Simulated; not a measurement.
Computed results, one entry a study.

```xyz
4
Lattice="4.139 0.000 0.000 0.000 4.139 0.000 0.000 0.000 4.139" Properties=species:S:1:pos:R:3 pbc="T T T" subject="CePd3: unfolded bands" method="DFT, LDA+U, plane-wave PAW, default files, scalar-relativistic" program="unnamed code" settings="cutoff 420 eV, 8×8×8 k-mesh, Fermi-Dirac occupations, smearing width 0.05 eV, collinear spin, photon energies (21.2, 150, 1486.7, 5950) eV, gaussian fwhm 0.1 eV, lorentzian fwhm at zero 0.1 eV, lorentzian slope 0.03 eV per eV, sample temperature 300 K, light linear, analyser angle 10 deg from the beam (unpolarised) or the polarisation (linear), emission gaussian fwhm 0.8 eV, DOS k mesh 12×12×12, DOS method tetrahedron, spectral half width 0.05 eV, supercell matrix ([-1, 1, 1], [1, -1, 1], [1, 1, -1]), paw, starting moments 1 0 0 0 μB" cost="1 run, 29 s in all on 4 threads of Intel Xeon Platinum 8375C at 2.90GHz (Ice Lake), shared host (the runs of this entry)" notes="In doubt: a part-filled 4f shell, where there is one, can sit in one of many states, so energies may not be the lowest and differences between runs may mislead; derivatives with an open 4f shell can jump between states, which bears on forces and vibrations. The run is spin-polarised, with a total moment of 1.01 μB a cell (absolute 1.05). The program’s warnings: filled band counts differ across k points, given moment on shells and open shell order search. Band theory can’t give the multiplets or the screened and unscreened peaks that open f shells show in photoemission, so the f part is a rough guide. Spin–orbit coupling is left out, which matters for the heavy atoms here." least_gap_of_the_main_run_on_its_meshes_and_path="under 0.05 eV or none" weight_of_the_stored_levels_near_the_edges_6_ev_each_way_at_most_held_by_levels_of_under_half_a_state="59 %, in 31.9 levels a point" strongest_listed_peak_within_13_ev_of_the_zero_at_1486p7_ev="2.1 eV binding, mostly Pd 4d" strongest_listed_peak_within_13_ev_of_the_zero_at_21p2_ev="2.1 eV binding, mostly Pd 4d" ce_4f_centre_of_the_filled_part="-1.30 eV (1.1 states an atom)"
Ce    0.000    0.000    0.000
Pd    2.069    2.069    0.000
Pd    0.000    2.069    2.069
Pd    2.069    0.000    2.069
```

[Logs are printed without paths, hosts, clocks, repeated set-up lines and the standing remarks that a program may print on its own settings, such as how far it seeks lower states.]

[Hosts, paths, dates, database ids (printed as entryN), source tags and the programs' standing remarks are cut or masked in the printed files.]

[Maps of the electrostatic potential energy from the program leave out the sawtooth potential of an applied field or a dipole correction, so their vacuum need not be flat; work functions include it.]
